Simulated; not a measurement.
**Charge state −3 of V_B in BP (F-43m)**

Wanted: the geometry of V_B at charge −3 in BP (F-43m), and the states that it brings. We take a cell of 54 host atoms with 1 B taken out.

Main program and level: unnamed code; plane-wave PAW DFT, r2SCAN; relaxation and single points of a defect supercell at fixed charge in a uniform background.

## Step 1: The structure

The cell holds 53 atoms: 26 B and 27 P. Cell: a = 9.623 Å, b = 9.623 Å, c = 9.623 Å, α = 60.0°, β = 60.0°, γ = 60.0°. It derives from BP (space group F-43m). Nearest the centre at fractional (0.667, 0.333, 0.667): P40 at 1.96 Å, P22 at 1.96 Å, P24 at 1.96 Å, P28 at 1.96 Å, B43 at 3.21 Å, B35 at 3.21 Å, B25 at 3.21 Å, B11 at 3.21 Å. The cell carries charge −3.

Known beforehand: the electronic dielectric constant, 9.31, and the static one, 9.42, computed on the host (DFPT, PBEsol, on the r2SCAN cell), and a cell off the functional's own equilibrium shifts the ionic part.

The cell's shortest repeat is 9.6 Å.

## Step 2: Relaxing the atoms, r2SCAN

Random displacements of about 0.05 Å break the site symmetry at the start, so that the relaxation can reach a distorted minimum if there is one. Forces are taken on a 2×2×2 shifted mesh. The cell holds 3 electrons more than the neutral one, with a uniform background that keeps it neutral on the whole.

The input, qm3.relax/input.yaml:

```yaml
crystal:
  lattice:
    - [0.0, 6.8048027, 6.8048027]
    - [6.8048027, 0.0, 6.8048027]
    - [6.8048027, 6.8048027, 0.0]
  atoms:
    - { symbol: B, position: [0.0, 0.0, 0.0] }
    - { symbol: P, position: [0.25, 0.25, 0.25] }
    - { symbol: B, position: [0.0, 0.0, 0.33333333] }
    - { symbol: P, position: [0.25, 0.25, 0.58333333] }
    - { symbol: B, position: [0.0, 0.0, 0.66666667] }
    - { symbol: P, position: [0.25, 0.25, 0.91666667] }
    - { symbol: B, position: [0.0, 0.33333333, 0.0] }
    - { symbol: P, position: [0.25, 0.58333333, 0.25] }
    - { symbol: B, position: [0.0, 0.33333333, 0.33333333] }
    - { symbol: P, position: [0.25, 0.58333333, 0.58333333] }
    - { symbol: B, position: [0.0, 0.33333333, 0.66666667] }
    - { symbol: P, position: [0.25, 0.58333333, 0.91666667] }
    - { symbol: B, position: [0.0, 0.66666667, 0.0] }
    - { symbol: P, position: [0.25, 0.91666667, 0.25] }
    - { symbol: B, position: [0.0, 0.66666667, 0.33333333] }
    - { symbol: P, position: [0.25, 0.91666667, 0.58333333] }
    - { symbol: B, position: [0.0, 0.66666667, 0.66666667] }
    - { symbol: P, position: [0.25, 0.91666667, 0.91666667] }
    - { symbol: B, position: [0.33333333, 0.0, 0.0] }
    - { symbol: P, position: [0.58333333, 0.25, 0.25] }
    - { symbol: B, position: [0.33333333, 0.0, 0.33333333] }
    - { symbol: P, position: [0.58333333, 0.25, 0.58333333] }
    - { symbol: B, position: [0.33333333, 0.0, 0.66666667] }
    - { symbol: P, position: [0.58333333, 0.25, 0.91666667] }
    - { symbol: B, position: [0.33333333, 0.33333333, 0.0] }
    - { symbol: P, position: [0.58333333, 0.58333333, 0.25] }
    - { symbol: B, position: [0.33333333, 0.33333333, 0.33333333] }
    - { symbol: P, position: [0.58333333, 0.58333333, 0.58333333] }
    - { symbol: B, position: [0.33333333, 0.33333333, 0.66666667] }
    - { symbol: P, position: [0.58333333, 0.58333333, 0.91666667] }
    - { symbol: B, position: [0.33333333, 0.66666667, 0.0] }
    - { symbol: P, position: [0.58333333, 0.91666667, 0.25] }
    - { symbol: B, position: [0.33333333, 0.66666667, 0.33333333] }
    - { symbol: P, position: [0.58333333, 0.91666667, 0.58333333] }
    - { symbol: B, position: [0.33333333, 0.66666667, 0.66666667] }
    - { symbol: P, position: [0.58333333, 0.91666667, 0.91666667] }
    - { symbol: B, position: [0.66666667, 0.0, 0.0] }
    - { symbol: P, position: [0.91666667, 0.25, 0.25] }
    - { symbol: B, position: [0.66666667, 0.0, 0.33333333] }
    - { symbol: P, position: [0.91666667, 0.25, 0.58333333] }
    - { symbol: B, position: [0.66666667, 0.0, 0.66666667] }
    - { symbol: P, position: [0.91666667, 0.25, 0.91666667] }
    - { symbol: B, position: [0.66666667, 0.33333333, 0.0] }
    - { symbol: P, position: [0.91666667, 0.58333333, 0.25] }
    - { symbol: B, position: [0.66666667, 0.33333333, 0.33333333] }
    - { symbol: P, position: [0.91666667, 0.58333333, 0.58333333] }
    - { symbol: P, position: [0.91666667, 0.58333333, 0.91666667] }
    - { symbol: B, position: [0.66666667, 0.66666667, 0.0] }
    - { symbol: P, position: [0.91666667, 0.91666667, 0.25] }
    - { symbol: B, position: [0.66666667, 0.66666667, 0.33333333] }
    - { symbol: P, position: [0.91666667, 0.91666667, 0.58333333] }
    - { symbol: B, position: [0.66666667, 0.66666667, 0.66666667] }
    - { symbol: P, position: [0.91666667, 0.91666667, 0.91666667] }
  host:
    repeats: [3, 3, 3]
    atoms:
      - { symbol: B, position: [0.0, 0.0, 0.0] }
      - { symbol: P, position: [0.75, 0.75, 0.75] }
total_charge: -3
basis:
  ecutwfc: 500
  xc_grid: 2
hamiltonian:
  xc: r2scan
kpoints:
  mp_grid: { grid: [2, 2, 2], shift: [0.5, 0.5, 0.5] }
scf:
  occupations: { method: fixed }
  max_iter: 80
output:
  forces: true
  charged_corrections:
    epsilon: 9.31
    static_epsilon: 9.42
    defect_position: [0.666667, 0.333333, 0.666667]
relax:
  f_tol: 0.02
  max_steps: 80
  random_displacement: { amplitude: 0.05, seed: 2554 }
checkpoint:
  write: "../qm3.relax.run"
  compress: false
  write_wavefunctions: true
  write_every: 100000
```

The run is started by

```console
$ dft run input.yaml --threads 4 --pin off --max-ram 7536MiB --backend cpu --events-out ev --progress --plain --runs-dir out
```

Numbers of over 12 decimals in the logs are rounded to 6 here.

Output:

```text
[... repeated set-up lines and file paths are left out, and long positions are rounded to six places ...]
Engine: dft, aarch64-unknown-linux-gnu
Pseudopotentials: kind: paw
Pseudopotential: B, paw, valence charge 3, recommended cutoff 500 eV (meta_gga), B.paw
Pseudopotential: P, paw, valence charge 5, recommended cutoff 500 eV (meta_gga), P.paw
Functional definition: r2SCAN
  parameter k0 = 0.174
  parameter k1 = 0.065
  parameter a1 = 4.9479
  exchange = r2scan_x(k0 = k0, k1 = k1, a1 = a1)
  correlation = r2scan_c
Crystal: 53 atoms, lattice volume = 630.197 Å³
Basis set: ecut = 500 eV, 16049 PW (Γ), exchange–correlation on 144×144×144 points (8 copies of the dense FFT grid, shifted against one another)
Bands: 161, of which v1, the nominal top of the filled ones, is band 108 counted from 1 (107 counted from 0)
Symmetry: 1 space group operations
k-points: 4 of 8 (time reversal used)
Non-local potential: B, projectors of the file, l = 0: 2, l = 1: 2, l = 2: 1
Non-local potential: P, projectors of the file, l = 0: 2, l = 1: 2, l = 2: 2
PAW form: soft (Blöchl's): semilocal exchange-correlation on the pseudo side does not see the compensation charge
PAW frozen core: B, regenerated for the run's functional (the file was generated under x = pbe(κ = 0.804, μ = 0.219515), c = pbe(β = 0.066725))
PAW frozen core: P, regenerated for the run's functional (the file was generated under x = pbe(κ = 0.804, μ = 0.219515), c = pbe(β = 0.066725))
PAW one-centre angular grid: B, 302 points (default); XC on 160 Gauss nodes
PAW one-centre angular grid: P, 302 points (default); XC on 160 Gauss nodes
Initial density: superposition of atomic densities (neutral atoms scaled as one to the charged cell's electrons: chi_scale 0, normalization atom), corrected by the library's trained network
Initial wavefunctions: pseudopotential atomic-orbital guess
Functional: x = r2scan, c = r2scan; τ floored in thin density (d = 2e-4 eV/Å³)
SCF iter   1: F=—  HF=-24558.271455 eV  |F-HF|=—  |Δ(HF+E_count)|=         —  Δρ=1.18e-2  dr2=3.69e0  dr2_τ=3.54e0  ethr=1.77e-3  ⟨swp⟩=6.0  Hψ=2306  notcnv=0  defer=201
preconditioner: auto → Resta (q_TF=auto, 2.282 Å⁻¹)  ε∞=4.6  [insulator: Δε(μ)=0.836 eV  Ē_g=11.392 eV  n_scr=136 (ndim 8)  ℏωp=21.7 eV  f_vac=0.000  ε∞_Penn≈4.6]
SCF iter   2: F=—  HF=-24558.510911 eV  |F-HF|=—  |Δ(HF+E_count)|=   2.39e-1  Δρ=5.94e-3  dr2=5.42e-1  dr2_τ=6.23e-3  ethr=1.71e-3  ⟨swp⟩=2.2  Hψ=823  notcnv=0  defer=198
SCF iter   3: F=—  HF=-24558.386329 eV  |F-HF|=—  |Δ(HF+E_count)|=   1.25e-1  Δρ=1.88e-3  dr2=2.66e-2  dr2_τ=7.93e-4  ethr=2.51e-4  ⟨swp⟩=3.8  Hψ=977  notcnv=0  defer=203
SCF iter   4: F=—  HF=-24558.385584 eV  |F-HF|=—  |Δ(HF+E_count)|=   7.44e-4  Δρ=4.84e-4  dr2=4.70e-3  dr2_τ=7.95e-5  ethr=1.23e-5  ⟨swp⟩=2.0  Hψ=1021  notcnv=0  defer=204
SCF iter   5: F=—  HF=-24558.384873 eV  |F-HF|=—  |Δ(HF+E_count)|=   7.11e-4  Δρ=1.58e-4  dr2=3.71e-4  dr2_τ=8.47e-6  ethr=2.18e-6  ⟨swp⟩=3.0  Hψ=808  notcnv=0  defer=204
SCF iter   6: F=—  HF=-24558.384858 eV  |F-HF|=—  |Δ(HF+E_count)|=   1.47e-5  Δρ=3.58e-5  dr2=1.13e-5  dr2_τ=3.40e-7  ethr=1.72e-7  ⟨swp⟩=2.8  Hψ=706  notcnv=0  defer=204
SCF iter   7: F=-24558.384860 eV  HF=-24558.384861 eV  |F-HF|=1.17e-7  |Δ(HF+E_count)|=   2.12e-6  Δρ=6.70e-6  dr2=4.35e-7  dr2_τ=2.38e-8  ethr=4.63e-9  ⟨swp⟩=5.0  Hψ=1867  notcnv=0
SCF 1 converged in 7 iterations: F = -24558.384860 eV  dr2 = 4.35e-7
  greatest PAW one-centre occupation: 0.784 electrons in one spin orbital (limit 2), on the P atom at site 39 (counted from 0), in its partial waves of l = 0
relax step   1: F+E_penalty+E_count = -24558.38486049 eV  Δ(F+E_penalty+E_count) = +0.000e0 eV  max|allowed force component| = 2.029e0 eV/Å  Δτ_max = 0.0000 Å  (7 SCF iters, dr2 threshold 1.00e-5 eV, accepted)
[... the SCF cycles and remarks between the steps are left out from here to the last step ...]
relax step   2: F+E_penalty+E_count = -24559.95689883 eV  Δ(F+E_penalty+E_count) = -1.572e0 eV  max|allowed force component| = 1.045e0 eV/Å  Δτ_max = 0.1950 Å  (6 SCF iters, dr2 threshold 1.00e-4 eV, accepted)
relax step   3: F+E_penalty+E_count = -24560.38425166 eV  Δ(F+E_penalty+E_count) = -4.274e-1 eV  max|allowed force component| = 3.315e-2 eV/Å  Δτ_max = 0.0785 Å  (5 SCF iters, dr2 threshold 6.83e-5 eV, accepted)
relax step   4: F+E_penalty+E_count = -24560.38425243 eV  Δ(F+E_penalty+E_count) = -7.728e-7 eV  max|allowed force component| = 3.300e-2 eV/Å  Δτ_max = 0.0000 Å  (3 SCF iters, accepted)
relax step   5: F+E_penalty+E_count = -24560.38454039 eV  Δ(F+E_penalty+E_count) = -2.880e-4 eV  max|allowed force component| = 3.879e-2 eV/Å  Δτ_max = 0.0106 Å  (5 SCF iters, accepted)
relax step   6: F+E_penalty+E_count = -24560.38477877 eV  Δ(F+E_penalty+E_count) = -2.384e-4 eV  max|allowed force component| = 2.838e-2 eV/Å  Δτ_max = 0.0110 Å  (4 SCF iters, dr2 threshold 1.49e-6 eV, accepted)
relax step   7: F+E_penalty+E_count = -24560.38511935 eV  Δ(F+E_penalty+E_count) = -3.406e-4 eV  max|allowed force component| = 7.167e-4 eV/Å  Δτ_max = 0.0045 Å  (4 SCF iters, dr2 threshold 4.31e-7 eV, accepted)
iter 1 solved again at ethr=2.53e-11 eV; its pass at ethr=3.10e-3 eV (dr2=5.46e-8 eV) is discarded
SCF iter   1: F=—  HF=-24560.385119 eV  |F-HF|=—  |Δ(HF+E_count)|=         —  Δρ=3.45e-6  dr2=5.46e-8  dr2_τ=1.66e-9  ethr=2.53e-11  ⟨swp⟩=1.0  Hψ=1520  notcnv=0  defer=204
SCF iter   2: F=-24560.385119 eV  HF=-24560.385119 eV  |F-HF|=1.66e-8  |Δ(HF+E_count)|=   3.21e-8  Δρ=2.15e-6  dr2=2.07e-8  dr2_τ=4.37e-10  ethr=2.53e-11  ⟨swp⟩=4.0  Hψ=1471  notcnv=0
SCF 8 converged in 2 iterations: F = -24560.385119 eV  dr2 = 2.07e-8
relax step   8: F+E_penalty+E_count = -24560.38511936 eV  Δ(F+E_penalty+E_count) = -8.295e-9 eV  max|allowed force component| = 7.021e-4 eV/Å  Δτ_max = 0.0000 Å  (2 SCF iters, accepted)
NSCF: frozen V_eff on 4 k-points
the band table was solved once a step of the walk had ended and its energy, with any forces and stress, was formed, with the checks that follow a solve (3770 applications of the Hamiltonian). They found nothing against the state; [...]
iter 1 solved again at ethr=9.56e-12 eV; its pass at ethr=3.10e-3 eV (dr2=2.07e-8 eV) is discarded
SCF iter   1: F=—  HF=-24560.385119 eV  |F-HF|=—  |Δ(HF+E_count)|=         —  Δρ=2.15e-6  dr2=2.07e-8  dr2_τ=4.37e-10  ethr=9.56e-12  ⟨swp⟩=1.0  Hψ=1800  notcnv=0
SCF iter   2: F=-24560.385119 eV  HF=-24560.385119 eV  |F-HF|=7.17e-9  |Δ(HF+E_count)|=   1.15e-8  Δρ=1.36e-6  dr2=8.39e-9  dr2_τ=1.60e-10  ethr=9.56e-12  ⟨swp⟩=4.0  Hψ=1272  notcnv=0
SCF 9 converged in 2 iterations: F = -24560.385119 eV  dr2 = 8.39e-9
NSCF: frozen V_eff on 4 k-points
the band table was solved once a step of the walk had ended and its energy, with any forces and stress, was formed, with the checks that follow a solve (2365 applications of the Hamiltonian). They found nothing against the state; [...]
SCF converged after 2 iterations
Free energy (F): -24560.385119 eV
Harris-Foulkes:  -24560.385119 eV  (|F-HF|=7.17e-9)
Internal energy: -24560.385119 eV  (E = F + TS)
E sigma→0 (E₀):  -24560.385119 eV
Fermi energy:    10.149112 eV
--- Per-component energies (eV) ---
  E_band       = 508.103714
  E_kinetic    = 3275.082005
  E_local      = -1821.168427  (includes V_loc(G=0)·N_el)
  E_nonlocal   = 1192.527065
  E_hartree    = 466.055140
  E_xc         = -2456.083170
  E_vxc        = -2918.474898  (∫ρ·V_xc dr)
  E_paw        = -17629.549668  (= ΣΔE_a)
  E_vpaw       = -285.652536  (= ΣTr[D̂ρ^β])
  E_aug_tail   = -0.000025  (compensation charges beyond the density's cutoff)
  E_vtau       = 133.680214  (kinetic-family band-sum trace: ∫τ·v_τ [+ j·A + Jᵃ·Aᵃ] dr)
  E_ewald      = -7584.315806
  E_core_change = -2.932232  (= ΣΔE_core)
  E_smearing   = -0.000000  (= −TS)
  E_closure    = 0.000000  (closes the sum)
  E_deformation_potential = -48.127045  (in the stress; not in F)
  Σ components = -24560.385119   (vs F -24560.385119, Δ=0.00e0)
--- Forces (eV/Å), atoms counted from 1 ---
  atom   1  B     -0.00015002     0.00013517    -0.00012888
  atom   2  P     -0.00033998    -0.00011415     0.00014495
  [... 8 atoms left out ...]
  atom  11  B     -0.00024707    -0.00019936    -0.00020228
  [... 10 atoms left out ...]
  atom  22  P      0.00001799    -0.00011454    -0.00049396
  [... 1 atom left out ...]
  atom  24  P      0.00025424    -0.00032672    -0.00059194
  atom  25  B     -0.00007233     0.00012750     0.00020792
  [... 2 atoms left out ...]
  atom  28  P      0.00061629    -0.00039796    -0.00046941
  [... 6 atoms left out ...]
  atom  35  B     -0.00003453     0.00047212    -0.00070205
  [... 1 atom left out ...]
  atom  37  B      0.00027816     0.00025209     0.00006404
  [... 2 atoms left out ...]
  atom  40  P      0.00019645     0.00014316    -0.00062582
  [... 2 atoms left out ...]
  atom  43  B      0.00035195     0.00036805    -0.00036959
  [... 8 atoms left out ...]
  atom  52  B     -0.00065818    -0.00028853    -0.00033123
  [... 1 atom left out ...]
  max |Σ_I F_I| component: 2.07e-3 eV/Å
--- Charged-cell corrections in eV (Makov–Payne, q = -3.000 e, ε = 9.420) ---
  F (periodic)     = -24560.385119  (uncorrected; the corrections below are reported, never added to it)
  E_corr1          = +2.317363  (monopole, q²α_M/2εL)
  F Makov-Payne    = -24558.067756  (F + E_corr1; no measured alignment; for a localised charge, not one spread in a band: unchecked)
  no potential alignment in this run, which stands beside a crystal: run the host's input off dft write-host-input, and read the two finished runs by dft place-levels (neither reads a slab, a wire or a sheet, whose cell leaves a vacuum)
--- Band table (eV) ---
  k-point 0: bands = ["-7.1161", "-6.0834", "-5.4662", "-5.4662", [... 153 left out ...] "15.3431", "15.3857", "15.5611", "15.5612"]
  k-point 1: bands = ["-6.7955", "-6.4114", "-6.0927", "-5.7636", [... 153 left out ...] "15.3463", "15.4503", "15.5546", "15.6107"]
  [... further k-points left out ...]
--- Relaxed structure (8 steps of the walk, 8 accepted, 0 SCFs on fresh bases) ---
  F+E_penalty+E_count = -24560.38511936 eV   max|allowed force component| = 7.021e-4 eV/Å
  atoms:
    - { symbol: B, position: [0.000183, 0.000514, -0.001276] }
    - { symbol: P, position: [0.249330, 0.251511, 0.247863] }
    [... 8 atoms left out ...]
    - { symbol: B, position: [0.001610, 0.330778, 0.663106] }
    [... 10 atoms left out ...]
    - { symbol: P, position: [0.588401, 0.254603, 0.586923] }
    [... 1 atom left out ...]
    - { symbol: P, position: [0.587156, 0.253358, 0.905344] }
    - { symbol: B, position: [0.337903, 0.331029, 0.000173] }
    [... 2 atoms left out ...]
    - { symbol: P, position: [0.587161, 0.573022, 0.585681] }
    [... 6 atoms left out ...]
    - { symbol: B, position: [0.337908, 0.667849, 0.663353] }
    [... 1 atom left out ...]
    - { symbol: B, position: [0.664822, 0.004108, 0.000173] }
    [... 2 atoms left out ...]
    - { symbol: P, position: [0.906831, 0.253354, 0.585680] }
    [... 2 atoms left out ...]
    - { symbol: B, position: [0.664570, 0.330779, 0.000136] }
    [... 8 atoms left out ...]
    - { symbol: B, position: [0.664569, 0.667820, 0.663107] }
    [... 1 atom left out ...]
```

Run time: 2.5 min. Hardware: 4 threads of Arm Neoverse V2, shared host; peak memory 2.8 GiB.

The steps of the relaxation:

```tsv
step	energy less that of the first step (eV)	largest force component (eV/Å)
1	0.0000	2.0287
2	-1.5720	1.0451
3	-1.9994	0.0331
4	-1.9994	0.0330
5	-1.9997	0.0388
6	-1.9999	0.0284
7	-2.0003	0.0007
8	-2.0003	0.0007
```

The atoms that moved most (Å, from the sites as typed, ahead of the random displacement, the mean shift of all atoms taken out):

```tsv
atom	dx	dy	dz	length
P22	0.060	0.060	0.061	0.105
P24	-0.050	-0.049	0.044	0.082
P28	-0.050	0.044	-0.049	0.082
P40	0.043	-0.049	-0.049	0.082
B43	-0.012	-0.012	-0.037	0.041
B29	-0.035	0.015	0.015	0.041
B52	-0.012	-0.037	-0.012	0.040
B11	-0.037	-0.012	-0.012	0.040
```

The largest force component ends at 0.0007 eV/Å, within the tolerance of 0.02 eV/Å. The energy fell by 2.00 eV, counted from the randomly displaced start.

The atoms nearest to the centre after the run:

```tsv
atom	distance (Å)
P22	1.860
P24	1.875
P28	1.883
P40	1.887
B29	3.184
B41	3.187
B25	3.187
B43	3.187
B37	3.189
B45	3.191
B35	3.192
B52	3.192
B11	3.194
B5	3.196
B50	3.199
B9	3.201
```

[end of part 1 of 2]

[Logs are printed without paths, hosts, clocks, repeated set-up lines and the standing remarks that a program may print on its own settings, such as how far it seeks lower states.]

[Hosts, paths, dates, database ids (printed as entryN), source tags and the programs' standing remarks are cut or masked in the printed files.]

[A defect's name tells the site on which it was built; relaxed atoms can leave that site.]

[For some hosts the program warned that the k-mesh of the response run may be too coarse for force constants and the static dielectric constant; such warnings are not shown here.]
